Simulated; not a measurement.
Records of electronic-structure calculations.

### Gaps and forces of liquid Na2CO3 at 1140 K (114 atoms) up the ladder of functionals

The cell holds 114 atoms: 19 C, 57 O and 38 Na. Its edges and angles: a = 11.929 Å, b = 11.929 Å, c = 11.929 Å, α = 90.0°, β = 90.0°, γ = 90.0°. 38 Na+, 19 CO3 2- placed at random, at 1.97 g/cm^3; overlaps pushed apart, then 10 ps at 1540 K with harmonic planar carbonate ions with charges +1 on C and -1 on O; Joung-Cheatham ions (J. Phys. Chem. B 112, 9020 (2008)); charges of ions scaled by 0.8. Snapshot after 20 ps at 1140 K and fixed volume. The density is a measured one.

```yaml
method: Kohn-Sham DFT, PBE, PAW (set soft_2), plane waves (and 6 further levels or steps)
program: unnamed code
settings_of_one_run: cutoff 420 eV, 1×1×1 k-mesh, Fermi-Dirac occupations, smearing width 0.025 eV, threads 6, repeats 1×1×1, PAW set soft 2
cost: 7 runs, 2.7 min in all on 1 × NVIDIA H100 80GB HBM3 with 6 threads of AMD EPYC 7R13 (Zen 3), shared host (the runs of this entry)
notes: One k-point samples the zone, so gaps and level spacings can miss the band edges. The highest filled and lowest empty levels differ by 1.07 eV (at Γ alone); a semilocal functional tends to put such gaps too low. In a disordered cell it changes from sample to sample and from frame to frame. The pressure of 5.5 GPa is that of one thermal frame, in which the classical model’s bond lengths enter as well as the volume, without the kinetic term.
free_energy_per_atom: -821.2239 eV/atom
pressure: 5.547 GPa
r_m_s_force_component: 2.384 eV/Å
spacing_of_highest_filled_and_lowest_empty_level: 1.067 eV
wall_time_of_the_7_dft_runs: 2.7 min
```

In order of size, the gap is 0.894 eV (LDA), 1.07 eV (PBE), 1.07 eV (PBEsol), 1.51 eV (r2SCAN), 2.61 eV (HSE06), 2.90 eV (B3LYP) and 3.38 eV (PBE0). Among the changes of functional, dispersion, potentials or spin set against this reference, functional PBE0 moves the forces most, by 430 meV/Å r.m.s. (18 %).

[Logs are printed without paths, hosts, clocks, repeated set-up lines and the standing remarks that a program may print on its own settings, such as how far it seeks lower states.]

[Hosts, paths, dates, database ids (printed as entryN), source tags and the programs' standing remarks are cut or masked in the printed files.]
